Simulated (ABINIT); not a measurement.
## K2S (Fm-3m): G0W0 in ABINIT against the exchange cutoff

How does the gap of K2S (Fm-3m) converge in the exchange cutoff?

Program: ABINIT 10.8.3. Level of theory: PBE and many-body steps on it, plane waves. Results are calculated unless marked as measured.

**1. The starting structure**

The structure is cubic, space group Fm-3m (No. 225). The conventional cell has a = 7.391 Å, b = 7.391 Å, c = 7.391 Å, α = 90.00°, β = 90.00°, γ = 90.00°. Nearest to K lie 4 S at 3.20 Å. Nearest to S lie 8 K at 3.20 Å. Farther neighbours and most contacts between anions are not listed.

The cell and positions come from the Crystallography Open Database and are kept as given unless a step says otherwise.

**2. Screening, 2×2×2 mesh, 53 bands, screening to 106.1 eV**

This step: ABINIT 10.8.3; RPA screening on PBE, plane waves, norm-conserving pseudopotentials.

The RPA dielectric matrix is built and inverted for each q.

run.abi

```
acell 3*1.0 Angstrom
rprim 
  -0.000000000000 3.695500000000 3.695500000000
  3.695500000000 -0.000000000000 3.695500000000
  3.695500000000 3.695500000000 -0.000000000000
ntypat 2
znucl 19 16
natom 3
typat 1 1 2
xred 
  0.250000000000 0.250000000000 0.250000000000
  0.750000000000 0.750000000000 0.750000000000
  0.000000000000 0.000000000000 0.000000000000
pp_dirpath "pseudos"
pseudos "K.upf, S.upf"
ecut 33
ngkpt 2 2 2
nshiftk 1
shiftk 0 0 0
kptopt 1
chksymbreak 0
istwfk *1
occopt 1
irdwfk 1
optdriver 3
nband 53
ecuteps 3.9
inclvkb 2
awtr 1
symchi 1
indata_prefix "in"
outdata_prefix "out"
tmpdata_prefix "tmp"
```

Started as:

```
$ OMP_NUM_THREADS=1 mpirun -n 4 abinit run.abi > log
```

What it wrote:

```text
.Version 10.8.3 of ABINIT. v10.8.2 released Aug 2026.

 Symmetries : space group Fm -3 m (#225); Bravais cF (face-center cubic)
[... echo of the input left out ...]
== DATASET  1 ==================================================================
-   mpi_nproc: 4, omp_nthreads: 1 (-1 if OMP is not activated)

--- !DatasetInfo
iteration_state: {dtset: 1, }
dimensions: {natom: 3, nkpt: 3, mband: 53, nsppol: 1, nspinor: 1, nspden: 1, mpw: 6218, }
cutoff_energies: {ecut:  33.0, pawecutdg:  -1.0, }
electrons: {nelect:   2.40000000E+01, charge:   0.00000000E+00, occopt:   1.00000000E+00, tsmear:   1.00000000E-02, }

 SCREENING: Calculation of the susceptibility and dielectric matrices

 Based on a program developped by R.W. Godby, V. Olevano, G. Onida, and L. Reining.
 Incorporated in ABINIT by V. Olevano, G.-M. Rignanese, and M. Torrent.
.Using double precision arithmetic ; gwpc =  8

[... cell and pseudopotentials left out ...]
--------------------------------------------------------------------------------

 ==== K-mesh for the wavefunctions ====
 Number of points in the irreducible wedge :     3
[... list of points left out ...]
 Together with 48 symmetry operations and time-reversal symmetry
 yields     8 points in the full Brillouin Zone.

 ==== Q-mesh for the screening function ====
 Number of points in the irreducible wedge :     3
[... list of points left out ...]
 Together with 48 symmetry operations and time-reversal symmetry
 yields     8 points in the full Brillouin Zone.

 setmesh: FFT mesh size selected  =    36x   36x   36
          total number of points  =        46656

 vcoul_init : cutoff-mode = AUXILIARY_FUNCTION
 q-points for optical limit:   1
     1)      0.000010    0.000020    0.000030

- screening: taking advantage of time-reversal symmetry
- Maximum band index for partially occupied states nbvw = 12
- Remaining bands to be divided among processors   nbcw = 41
- Number of bands treated by each node ~10

 Number of electrons calculated from density =   24.0000; Expected =   24.0000
 average of density, n =  0.035234
 r_s =    1.8923
 omega_plasma =   18.1067 [eV]

 calculating chi0 at frequencies [eV] :
  1    0.000000E+00    0.000000E+00
  2    0.000000E+00    1.810665E+01

--------------------------------------------------------------------------------
  q-point number  1        q = ( 0.000000, 0.000000, 0.000000) [r.l.u.]
--------------------------------------------------------------------------------
[... chi0 elements left out ...]
 For q-point:  0.000010 0.000020 0.000030
  dielectric constant =   3.5004
  dielectric constant without local fields =   4.2826

  Average fulfillment of the sum rule on Im[epsilon] for q-point    1 :     48.64  [%]
[... wings left out ...]
  q-point number  2        q = ( 0.500000, 0.000000, 0.000000) [r.l.u.]
--------------------------------------------------------------------------------
[... chi0 elements left out ...]
  Average fulfillment of the sum rule on Im[epsilon] for q-point    2 :     58.47  [%]

 [... 1 further q-points ...]
```

Wall time 4.2 s (4 MPI ranks of Arm Neoverse V2, shared host); peak memory 0.65 GiB; 16 s of CPU time.

This step gave:

- ε∞ with local fields, on this mesh, along the program's q direction: 3.500
- the same without local fields: 4.283
- plasma frequency: 18.11 eV
- plane waves in the screening matrix: 259

Local fields lower ε∞ by 18 %. On a Γ-centred mesh this coarse the value itself is usually too large, while a short band sum pulls it down.

**3. 3.3 Ha**

This step: G0W0 on PBE, plane waves, norm-conserving pseudopotentials.

run.abi, as its differences from that of step 2:

```diff
@@ -24,8 +24,17 @@
 irdwfk 1
-optdriver 3
+optdriver 4
 nband 53
+gwcalctyp 0
+ecutsigx 3.3
+symsigma 1
+nkptgw 2
+kptgw 
+  0.5000000000 0.5000000000 0.0000000000
+  0.0000000000 0.0000000000 0.0000000000
+bdgw 
+  11 14
+  10 15
 ecuteps 3.9
-inclvkb 2
-awtr 1
-symchi 1
+irdscr 1
+ppmodel 1
 indata_prefix "in"
```

What it wrote:

```text
.Version 10.8.3 of ABINIT. v10.8.2 released Aug 2026.

 Symmetries : space group Fm -3 m (#225); Bravais cF (face-center cubic)
[... echo of the input left out ...]
== DATASET  1 ==================================================================
-   mpi_nproc: 4, omp_nthreads: 1 (-1 if OMP is not activated)

--- !DatasetInfo
iteration_state: {dtset: 1, }
dimensions: {natom: 3, nkpt: 3, mband: 53, nsppol: 1, nspinor: 1, nspden: 1, mpw: 6218, }
cutoff_energies: {ecut:  33.0, pawecutdg:  -1.0, }
electrons: {nelect:   2.40000000E+01, charge:   0.00000000E+00, occopt:   1.00000000E+00, tsmear:   1.00000000E-02, }

 SIGMA: Calculation of the GW corrections

 Based on a program developped by R.W. Godby, V. Olevano, G. Onida, and L. Reining.
 Incorporated in ABINIT by V. Olevano, G.-M. Rignanese, and M. Torrent.
.Using double precision arithmetic ; gwpc =  8

[... cell and pseudopotentials left out ...]
--------------------------------------------------------------------------------

 ==== K-mesh for the wavefunctions ====
 Number of points in the irreducible wedge :     3
[... list of points left out ...]
 Together with 48 symmetry operations and time-reversal symmetry
 yields     8 points in the full Brillouin Zone.

 ==== Q-mesh for screening function ====
 Number of points in the irreducible wedge :     3
[... list of points left out ...]
 Together with 48 symmetry operations and time-reversal symmetry
 yields     8 points in the full Brillouin Zone.

 vcoul_init : cutoff-mode = AUXILIARY_FUNCTION
 q-points for optical limit:   1
     1)      0.000010    0.000020    0.000030
 setmesh: FFT mesh size selected  =    36x   36x   36
          total number of points  =        46656

 Number of electrons calculated from density =   24.0000; Expected =   24.0000
 average of density, n =  0.035234
 r_s =    1.8923
 omega_plasma =   18.1067 [eV]

 === KS Band Gaps ===
  >>>> For spin  1
   Minimum direct gap =   2.5968 [eV], located at k-point      :   0.0000  0.0000  0.0000
   Fundamental gap    =   2.3953 [eV], Top of valence bands at :   0.5000  0.5000  0.0000
                                       Bottom of conduction at :   0.0000  0.0000  0.0000
 SIGMA fundamental parameters:
 PLASMON POLE MODEL  1
 number of plane-waves for SigmaX                  181
 number of plane-waves for SigmaC and W            181
 number of plane-waves for wavefunctions          6183
 number of bands                                    53
 number of independent spin polarizations            1
 number of spinorial components                      1
 number of k-points in IBZ                           3
 number of q-points in IBZ                           3
 number of symmetry operations                      48
 number of k-points in BZ                            8
 number of q-points in BZ                            8
 number of frequencies for dSigma/dE                 9
 frequency step for dSigma/dE [eV]                0.25
 number of omega for Sigma on real axis              0
 max omega for Sigma on real axis  [eV]           0.00
 zcut for avoiding poles [eV]                     0.10

 EPSILON^-1 parameters (SCR file):
 dimension of the eps^-1 matrix on file            259
 dimension of the eps^-1 matrix used               181
 number of plane-waves for wavefunctions          6183
 number of bands                                    53
 number of q-points in IBZ                           3
 number of frequencies                               2
 number of real frequencies                          1
 number of imag frequencies                          1

 matrix elements of self-energy operator (all in [eV])

 Perturbative Calculation

--- !SelfEnergy_ee
iteration_state: {dtset: 1, }
kpoint     : [   0.500,    0.500,    0.000, ]
spin       : 1
KS_gap     :    3.516
QP_gap     :    4.740
Delta_QP_KS:    1.224
data: !SigmaeeData |
     Band     E0 <VxcDFT>   SigX SigC(E0)      Z dSigC/dE  Sig(E)    E-E0       E
       11   1.680 -12.042 -14.726   2.264   0.789  -0.267 -12.374  -0.331   1.349
       12   1.680 -12.042 -14.726   2.264   0.789  -0.267 -12.374  -0.331   1.349
       13   5.196  -5.893  -2.239  -2.600   0.846  -0.181  -5.001   0.893   6.089
       14   6.983  -8.456  -3.349  -2.735   0.839  -0.192  -6.467   1.989   8.972

--- !SelfEnergy_ee
iteration_state: {dtset: 1, }
kpoint     : [   0.000,    0.000,    0.000, ]
spin       : 1
KS_gap     :    2.597
QP_gap     :    3.839
Delta_QP_KS:    1.242
data: !SigmaeeData |
     Band     E0 <VxcDFT>   SigX SigC(E0)      Z dSigC/dE  Sig(E)    E-E0       E
       10   1.479 -11.640 -14.354   2.232   0.790  -0.266 -12.021  -0.381   1.098
       11   1.479 -11.640 -14.354   2.232   0.790  -0.266 -12.021  -0.381   1.098
       12   1.479 -11.640 -14.354   2.232   0.790  -0.266 -12.021  -0.381   1.098
       13   4.075  -6.259  -2.561  -2.676   0.843  -0.186  -5.397   0.862   4.937
       14   7.147  -8.988  -3.544  -2.681   0.838  -0.193  -6.672   2.315   9.462
       15   7.147  -8.988  -3.544  -2.681   0.838  -0.193  -6.672   2.315   9.462

== END DATASET(S) ==============================================================
================================================================================

 -outvars: echo values of variables after computation  --------
           etotal      0.0000000000E+00
            nband          53
             nkpt           3
          spgroup         225
 [... the other variables as echoed above ...]

 Calculation completed.
```

Elapsed: 3.2 s, on 4 MPI ranks; peak memory 0.59 GiB; 12 s of CPU time.

This step gave:

| Item | Value |
| --- | --- |
| G0W0 gap on the points computed | 3.588 eV |
| starting gap on the mesh | 2.395 eV |
| k of the valence top | 0.5, 0.5, 0 |
| k of the conduction bottom | 0, 0, 0 |
| Z at the valence top | 0.789 |
| Z at the conduction bottom | 0.843 |
| least direct G0W0 gap on the computed points | 3.839 eV |

**4. 6.6 Ha**

run.abi, as its differences from that of step 3:

```diff
@@ -27,3 +27,3 @@
 gwcalctyp 0
-ecutsigx 3.3
+ecutsigx 6.6
 symsigma 1
```

What it wrote:

```text
.Version 10.8.3 of ABINIT. v10.8.2 released Aug 2026.

 Symmetries : space group Fm -3 m (#225); Bravais cF (face-center cubic)
[... echo of the input left out ...]
== DATASET  1 ==================================================================
-   mpi_nproc: 4, omp_nthreads: 1 (-1 if OMP is not activated)

--- !DatasetInfo
iteration_state: {dtset: 1, }
dimensions: {natom: 3, nkpt: 3, mband: 53, nsppol: 1, nspinor: 1, nspden: 1, mpw: 6218, }
cutoff_energies: {ecut:  33.0, pawecutdg:  -1.0, }
electrons: {nelect:   2.40000000E+01, charge:   0.00000000E+00, occopt:   1.00000000E+00, tsmear:   1.00000000E-02, }

 SIGMA: Calculation of the GW corrections

 Based on a program developped by R.W. Godby, V. Olevano, G. Onida, and L. Reining.
 Incorporated in ABINIT by V. Olevano, G.-M. Rignanese, and M. Torrent.
.Using double precision arithmetic ; gwpc =  8

[... cell and pseudopotentials left out ...]
--------------------------------------------------------------------------------

 ==== K-mesh for the wavefunctions ====
 Number of points in the irreducible wedge :     3
[... list of points left out ...]
 Together with 48 symmetry operations and time-reversal symmetry
 yields     8 points in the full Brillouin Zone.

 ==== Q-mesh for screening function ====
 Number of points in the irreducible wedge :     3
[... list of points left out ...]
 Together with 48 symmetry operations and time-reversal symmetry
 yields     8 points in the full Brillouin Zone.

 vcoul_init : cutoff-mode = AUXILIARY_FUNCTION
 q-points for optical limit:   1
     1)      0.000010    0.000020    0.000030
 setmesh: FFT mesh size selected  =    40x   40x   40
          total number of points  =        64000

 Number of electrons calculated from density =   24.0000; Expected =   24.0000
[...]
number of omega for Sigma on real axis              0
 max omega for Sigma on real axis  [eV]           0.00
 zcut for avoiding poles [eV]                     0.10

 EPSILON^-1 parameters (SCR file):
 dimension of the eps^-1 matrix on file            259
 dimension of the eps^-1 matrix used               259
 number of plane-waves for wavefunctions          6183
 number of bands                                    53
 number of q-points in IBZ                           3
 number of frequencies                               2
 number of real frequencies                          1
 number of imag frequencies                          1

 matrix elements of self-energy operator (all in [eV])

 Perturbative Calculation

--- !SelfEnergy_ee
iteration_state: {dtset: 1, }
kpoint     : [   0.500,    0.500,    0.000, ]
spin       : 1
KS_gap     :    3.516
QP_gap     :    4.784
Delta_QP_KS:    1.268
data: !SigmaeeData |
     Band     E0 <VxcDFT>   SigX SigC(E0)      Z dSigC/dE  Sig(E)    E-E0       E
       11   1.680 -12.042 -15.001   2.262   0.788  -0.269 -12.591  -0.548   1.132
       12   1.680 -12.042 -15.001   2.262   0.788  -0.269 -12.591  -0.548   1.132
       13   5.196  -5.893  -2.444  -2.599   0.846  -0.182  -5.174   0.720   5.916
[...]
--- !SelfEnergy_ee
iteration_state: {dtset: 1, }
kpoint     : [   0.000,    0.000,    0.000, ]
spin       : 1
KS_gap     :    2.597
QP_gap     :    3.835
Delta_QP_KS:    1.238
data: !SigmaeeData |
     Band     E0 <VxcDFT>   SigX SigC(E0)      Z dSigC/dE  Sig(E)    E-E0       E
[...]
14   7.147  -8.988  -3.934  -2.662   0.838  -0.194  -6.984   2.003   9.151
       15   7.147  -8.988  -3.934  -2.662   0.838  -0.194  -6.984   2.003   9.151

== END DATASET(S) ==============================================================
================================================================================

 -outvars: echo values of variables after computation  --------
           etotal      0.0000000000E+00
            nband          53
             nkpt           3
          spgroup         225
 [... the other variables as echoed above ...]

 Calculation completed.
```

Wall time 3.9 s (4 MPI ranks); peak memory 0.59 GiB.

This step gave:

* G0W0 gap on the points computed: 3.629 eV
* starting gap on the mesh: 2.395 eV
* k of the valence top: 0.5, 0.5, 0
* k of the conduction bottom: 0, 0, 0
* Z at the valence top: 0.788
* Z at the conduction bottom: 0.843
* least direct G0W0 gap on the computed points: 3.834 eV

[end of part 1 of 2]

[Paths, hosts, dates, memory and timing lines, banners, echoed tables and standing remarks are left out of the program output.]

[Logs are printed without paths, hosts, clocks, repeated set-up lines and the standing remarks that a program may print on its own settings, such as how far it seeks lower states.]

[Runs of the session that timed out or met a known fault of the program may be left out.]

[Hosts, paths, dates, database ids (printed as entryN), source tags and the programs' standing remarks are cut or masked in the printed files.]

[G0W0 gaps are taken among the corrected bands and points alone; a level outside them can change the order at an edge.]

[Where the unnamed code stands beside ABINIT at settings called matched, ABINIT's density can come from a denser mesh and the files from another edition; pairs whose starting gaps differed by over 0.03 eV were left out, so agreement reads better than it is.]
